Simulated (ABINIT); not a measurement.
# A GW chain in ABINIT: SnS2 (Berndtite-2T)

How does a plane-wave GW calculation on SnS2 (Berndtite-2T) run from the first input to the gap?

Method: PBE and many-body steps on it, plane waves, in ABINIT 10.8.3.

The database entry behind the starting cell differs from later determinations by our own check (c about 0.5 % short), so it need not match the best structure at ambient conditions.

### Step 1. Starting point

Symmetry: P-3m1, No. 164, trigonal system. The conventional cell has a = 3.639 Å, b = 3.639 Å, c = 5.868 Å, α = 90.00°, β = 90.00°, γ = 120.00°. Nearest to Sn lie 6 S at 2.56 Å. Nearest to S lie 3 Sn at 2.56 Å. Farther neighbours and most contacts between anions are not listed.

The cell and positions come from the Crystallography Open Database and are kept as given unless a step says otherwise.

### Step 2. Ground state

This step: ABINIT 10.8.3; DFT, PBE, plane waves, norm-conserving pseudopotentials.

The ground-state density comes first.

run.abi

```
acell 3*1.0 Angstrom
rprim 
  3.639000000016 -0.000000000004 0.000000000000
  -1.819500000005 3.151466444388 0.000000000000
  0.000000000000 0.000000000000 5.868000000000
ntypat 2
znucl 50 16
natom 3
typat 1 2 2
xred 
  0.000000000000 0.000000000000 0.000000000000
  0.333333333333 0.666666666667 0.250000000000
  0.666666666667 0.333333333333 0.750000000000
pp_dirpath "pseudos"
pseudos "Sn.upf, S.upf"
ecut 38
ngkpt 6 6 4
nshiftk 1
shiftk 0 0 0
kptopt 1
chksymbreak 0
nband 22
occopt 1
tolvrs 1e-10
nstep 60
prtwf 0
indata_prefix "in"
outdata_prefix "out"
tmpdata_prefix "tmp"
```

Command:

```console
$ OMP_NUM_THREADS=1 mpirun -n 4 abinit run.abi > log
```

Numbers of over 12 decimals in the logs are rounded to 6 here.

The program printed:

```text
.Version 10.8.3 of ABINIT. v10.8.2 released Aug 2026.

 Symmetries : space group P-3 m 1 (#164); Bravais hP (primitive hexag.)
================================================================================
 Values of the parameters that define the memory need of the present run
     intxc =       0    ionmov =       0      iscf =       7    lmnmax =       6
     lnmax =       6     mgfft =      64  mpssoang =       3    mqgrid =    3078
     natom =       3  nloc_mem =       1    nspden =       1   nspinor =       1
    nsppol =       1      nsym =      12    n1xccc =    2501    ntypat =       2
    occopt =       1   xclevel =       2
-    mband =          22        mffmem =           1         mkmem =           6
       mpw =        5137          nfft =      102400          nkpt =          24
================================================================================
  Rough estimation (10% accuracy) of disk space for files :
================================================================================

--------------------------------------------------------------------------------
------------- Echo of variables that govern the present computation ------------
--------------------------------------------------------------------------------
 -outvars: echo values of preprocessed input variables --------
            acell      1.8897261259E+00  1.8897261259E+00  1.8897261259E+00 Bohr

      chksymbreak           0
             ecut      3.80000000E+01 Hartree
-          fftalg         312

              ixc     -101130
              kpt      0.00000000E+00  0.00000000E+00  0.00000000E+00
                       1.66666667E-01  0.00000000E+00  0.00000000E+00
                       3.33333333E-01  0.00000000E+00  0.00000000E+00
                       5.00000000E-01  0.00000000E+00  0.00000000E+00
                       1.66666667E-01  1.66666667E-01  0.00000000E+00
                       3.33333333E-01  1.66666667E-01  0.00000000E+00
                       3.33333333E-01  3.33333333E-01  0.00000000E+00
                       0.00000000E+00  0.00000000E+00  2.50000000E-01
                       1.66666667E-01  0.00000000E+00  2.50000000E-01
   [... 13 further rows ...]
                       3.33333333E-01  1.66666667E-01  5.00000000E-01
                       3.33333333E-01  3.33333333E-01  5.00000000E-01
         kptrlatt        6    0    0      0    6    0      0    0    4
          kptrlen      4.12602802E+01
P           mkmem           6
            natom           3
            nband          22
            ngfft          40      40      64
             nkpt          24
            nstep          60
             nsym          12
           ntypat           2
              occ      2.000000  2.000000  2.000000  2.000000  2.000000  2.000000
                       2.000000  2.000000  2.000000  2.000000  2.000000  2.000000
                       2.000000  2.000000  2.000000  2.000000  2.000000  0.000000
                       0.000000  0.000000  0.000000  0.000000
            prtwf           0
            rprim      3.6390000000E+00 -4.0000000000E-12  0.0000000000E+00
[...]
spgroup         164

           tolvrs      1.00000000E-10

             xred      0.0000000000E+00  0.0000000000E+00  0.0000000000E+00
[...]
znucl       50.00000   16.00000

================================================================================

 chkinp: Checking input parameters for consistency.

================================================================================
== DATASET  1 ==================================================================
-   mpi_nproc: 4, omp_nthreads: 1 (-1 if OMP is not activated)

--- !DatasetInfo
iteration_state: {dtset: 1, }
dimensions: {natom: 3, nkpt: 24, mband: 22, nsppol: 1, nspinor: 1, nspden: 1, mpw: 5137, }
cutoff_energies: {ecut:  38.0, pawecutdg:  -1.0, }
electrons: {nelect:   3.40000000E+01, charge:   0.00000000E+00, occopt:   1.00000000E+00, tsmear:   1.00000000E-02, }

 Real(R)+Recip(G) space primitive vectors, cartesian coordinates (Bohr,Bohr^-1):
 R(1)=  6.8767134  0.0000000  0.0000000  G(1)=  0.1454183  0.0839573  0.0000000
 R(2)= -3.4383567  5.9554085  0.0000000  G(2)=  0.0000000  0.1679146  0.0000000
 R(3)=  0.0000000  0.0000000 11.0889129  G(3)=  0.0000000  0.0000000  0.0901802
 Unit cell volume ucvol=  4.5413131E+02 bohr^3
 Angles (23,13,12)=  9.00000000E+01  9.00000000E+01  1.20000000E+02 degrees

 getcut: wavevector=  0.0000  0.0000  0.0000  ngfft=  40  40  64
         ecut(hartree)=     38.000   => boxcut(ratio)=   2.07986

--- Pseudopotential description ------------------------------------------------
- Sn Generated using ONCVPSP code by D. R. Hamann
- 50.00000  22.00000  171031                  znucl, zion, pspdat
12 -101130 2 -1 1628                          pspcod,pspxc,lmax,lloc,mmax
     nproj     2     2     2
  pspatm : epsatm=   27.31087254
         --- l  ekb(1:nproj) -->
[...]
pspatm: atomic psp has been read  and splines computed

- S Generated using ONCVPSP code by D. R. Hamann
- 16.00000   6.00000  220131                  znucl, zion, pspdat
12 -101130 2 -1 1148                          pspcod,pspxc,lmax,lloc,mmax
     nproj     2     2     2
  pspatm : epsatm=    9.04179067
         --- l  ekb(1:nproj) -->
[...]
--------------------------------------------------------------------------------

_setup2: Arith. and geom. avg. npw (full set) are    5081.979    5081.955

================================================================================

--- !BeginCycle
iteration_state: {dtset: 1, }
solver: {iscf: 7, nstep: 60, nline: 4, wfoptalg: 0, }
tolerances: {tolvrs: 1.00E-10, }

     iter   Etot(hartree)      deltaE(h)  residm     vres2
 ETOT  1  -243.09559311111    -2.431E+02 3.135E-01 3.177E+02
 ETOT  2  -243.60106327769    -5.055E-01 2.625E-02 7.136E+01
 ETOT  3  -243.60848805331    -7.425E-03 1.358E-03 1.043E+00
 ETOT  4  -243.60855141526    -6.336E-05 9.479E-04 7.128E-02
 ETOT  5  -243.60855426352    -2.848E-06 2.441E-03 2.018E-02
 ETOT  6  -243.60855780929    -3.546E-06 7.757E-04 3.293E-03
 ETOT  7  -243.60855805948    -2.502E-07 1.059E-03 6.558E-05
 ETOT  8  -243.60855806143    -1.949E-09 2.027E-04 2.770E-05
 ETOT  9  -243.60855806284    -1.411E-09 2.233E-04 8.675E-08
 ETOT 10  -243.60855806286    -1.825E-11 5.654E-05 2.955E-09
 ETOT 11  -243.60855806287    -9.976E-12 4.035E-05 5.027E-11

 At SCF step   11       vres2   =  5.03E-11 < tolvrs=  1.00E-10 =>converged.

 Cartesian components of stress tensor (hartree/bohr^3)
  sigma(1 1)=  3.00282790E-05  sigma(3 2)=  0.00000000E+00
  sigma(2 2)=  3.00282790E-05  sigma(3 1)=  0.00000000E+00
  sigma(3 3)=  4.78595143E-05  sigma(2 1)=  1.10593849E-15

--- !ResultsGS
iteration_state: {dtset: 1, }
comment   : Summary of ground state results
lattice_vectors:
- [  6.8767134,  -0.0000000,   0.0000000, ]
- [ -3.4383567,   5.9554085,   0.0000000, ]
- [  0.0000000,   0.0000000,  11.0889129, ]
lattice_lengths: [   6.87671,    6.87671,   11.08891, ]
lattice_angles: [ 90.000,  90.000, 120.000, ] # degrees, (23, 13, 12)
lattice_volume:   4.5413131E+02
convergence: {deltae: -9.976E-12, res2:  5.027E-11, residm:  4.035E-05, diffor: null, }
etotal    :  -2.43608558E+02
entropy   :   0.00000000E+00
fermie    :   1.78658555E-01
cartesian_stress_tensor: # hartree/bohr^3
- [  3.00282790E-05,   1.10593849E-15,   0.00000000E+00, ]
- [  1.10593849E-15,   3.00282790E-05,   0.00000000E+00, ]
- [  0.00000000E+00,   0.00000000E+00,   4.78595143E-05, ]
pressure_GPa:  -1.0583E+00
xred      :
- [  0.0000E+00,   0.0000E+00,   0.0000E+00, Sn]
- [  3.3333E-01,   6.6667E-01,   2.5000E-01,  S]
- [  6.6667E-01,   3.3333E-01,   7.5000E-01,  S]
cartesian_forces: # hartree/bohr
- [  2.03937450E-31,   1.53066344E-30,  -0.00000000E+00, ]
- [  3.26299919E-30,  -7.30008717E-30,   4.88343865E-03, ]
- [ -3.46693664E-30,   5.76942373E-30,  -4.88343865E-03, ]
force_length_stats: {min:   1.54418945E-30, max:   4.88343865E-03, mean:   3.25562577E-03, }

 Integrated electronic density in atomic spheres:
 ------------------------------------------------
 Atom  Sphere_radius  Integrated_density
[...]
2        2.00000          3.88071447
    3        2.00000          3.88071447
================================================================================

 ----iterations are completed or convergence reached----

 Mean square residual over all n,k,spin=   19.239E-08; max=  40.351E-06
 reduced coordinates (array xred) for    3 atoms
       0.000000000000      0.000000000000      0.000000000000
       0.333333333333      0.666666666667      0.250000000000
       0.666666666667      0.333333333333      0.750000000000
 rms dE/dt=  2.5528E-02; max dE/dt=  5.4152E-02; dE/dt below (all hartree)
    1       0.000000000000      0.000000000000      0.000000000000
    2      -0.000000000000      0.000000000000     -0.054152025881
    3       0.000000000000     -0.000000000000      0.054152025881

 cartesian coordinates (angstrom) at end:
    1      0.000000     0.000000     0.000000
    2      2e-12     2.100978     1.467000
    3      1.819500     1.050489     4.401000

 cartesian forces (hartree/bohr) at end:
    1      0.000000     0.000000    -0.000000
    2      0.000000    -0.000000     0.00488344
    3     -0.000000     0.000000    -0.00488344
 frms,max,avg= 2.3020751E-03 4.8834387E-03   0.000E+00  0.000E+00  0.000E+00 h/b

 cartesian forces (eV/Angstrom) at end:
    1      0.000000     0.000000    -0.000000
    2      0.000000    -0.000000     0.251117
    3     -0.000000     0.000000    -0.251117
 frms,max,avg= 1.1837746E-01 2.5111651E-01   0.000E+00  0.000E+00  0.000E+00 e/A
 length scales=  1.889726125908  1.889726125908  1.889726125908 bohr
              =  1.000000000000  1.000000000000  1.000000000000 angstroms
 prteigrs : about to open file out_EIG
 Fermi (or HOMO) energy (hartree) =   0.17866   Average Vxc (hartree)=  -0.36254
 Eigenvalues (hartree) for nkpt=  24  k points:
 kpt#   1, nband= 22, wtk=  0.00694, kpt=  0.0000  0.0000  0.0000 (reduced coord)
  -4.56227   -2.93695   -2.93695   -2.93674   -0.59303   -0.59303   -0.59136   -0.59033
  -0.59033   -0.33160   -0.25474   -0.02983    0.15448    0.15448    0.16447    0.16447
   0.17866    0.25094    0.31295    0.37835    0.37835    0.50567
 prteigrs : prtvol=0 or 1, do not print more k-points.

--- !EnergyTerms
iteration_state     : {dtset: 1, }
comment             : Components of total free energy in Hartree
kinetic             :  8.49631879965580E+01
hartree             :  1.00382262261011E+02
xc                  : -3.33464999965452E+01
Ewald energy        : -1.11605022302957E+02
psp_core            :  3.39860163981790E+00
local_psp           : -2.84323258713377E+02
non_local_psp       : -3.07782894738021E+00
total_energy        : -2.43608558062872E+02
total_energy_eV     : -6.62892656627530E+03
band_energy         : -3.27414052658095E+01

 Cartesian components of stress tensor (hartree/bohr^3)
  sigma(1 1)=  3.00282790E-05  sigma(3 2)=  0.00000000E+00
  sigma(2 2)=  3.00282790E-05  sigma(3 1)=  0.00000000E+00
  sigma(3 3)=  4.78595143E-05  sigma(2 1)=  1.10593849E-15

-Cartesian components of stress tensor (GPa)         [Pressure= -1.0583E+00 GPa]
- sigma(1 1)=  8.83462471E-01  sigma(3 2)=  0.00000000E+00
- sigma(2 2)=  8.83462471E-01  sigma(3 1)=  0.00000000E+00
- sigma(3 3)=  1.40807552E+00  sigma(2 1)=  3.25378339E-11

== END DATASET(S) ==============================================================
================================================================================

 -outvars: echo values of variables after computation  --------
           etotal     -2.4360855806E+02
            nband          22
             nkpt          24
          spgroup         164
 [... the other variables as echoed above ...]

 Calculation completed.
```

Run time: 31 s. Hardware: 4 MPI ranks of Arm Neoverse V1, shared host; peak memory 0.36 GiB.

Numbers from this step:

```
total energy               : -6628.9266 eV
gap                        : 1.461 eV
k of the valence top       : 0, 0, 0
k of the conduction bottom : 0.5, 0, 0.25
least direct gap           : 1.946 eV
pressure                   : -1.058 GPa
```

The gap is indirect, with the least direct gap 0.49 eV higher.

The cutoff was set for levels, not for stress, so the pressure can be off by some GPa.

(Continued in part 2 of 3.)

[Paths, hosts, dates, memory and timing lines, banners, echoed tables and standing remarks are left out of the program output.]

[Logs are printed without paths, hosts, clocks, repeated set-up lines and the standing remarks that a program may print on its own settings, such as how far it seeks lower states.]

[Runs of the session that timed out or met a known fault of the program may be left out.]

[Hosts, paths, dates, database ids (printed as entryN), source tags and the programs' standing remarks are cut or masked in the printed files.]

[G0W0 gaps are taken among the corrected bands and points alone; a level outside them can change the order at an edge.]

[Where the unnamed code stands beside ABINIT at settings called matched, ABINIT's density can come from a denser mesh and the files from another edition; pairs whose starting gaps differed by over 0.03 eV were left out, so agreement reads better than it is.]
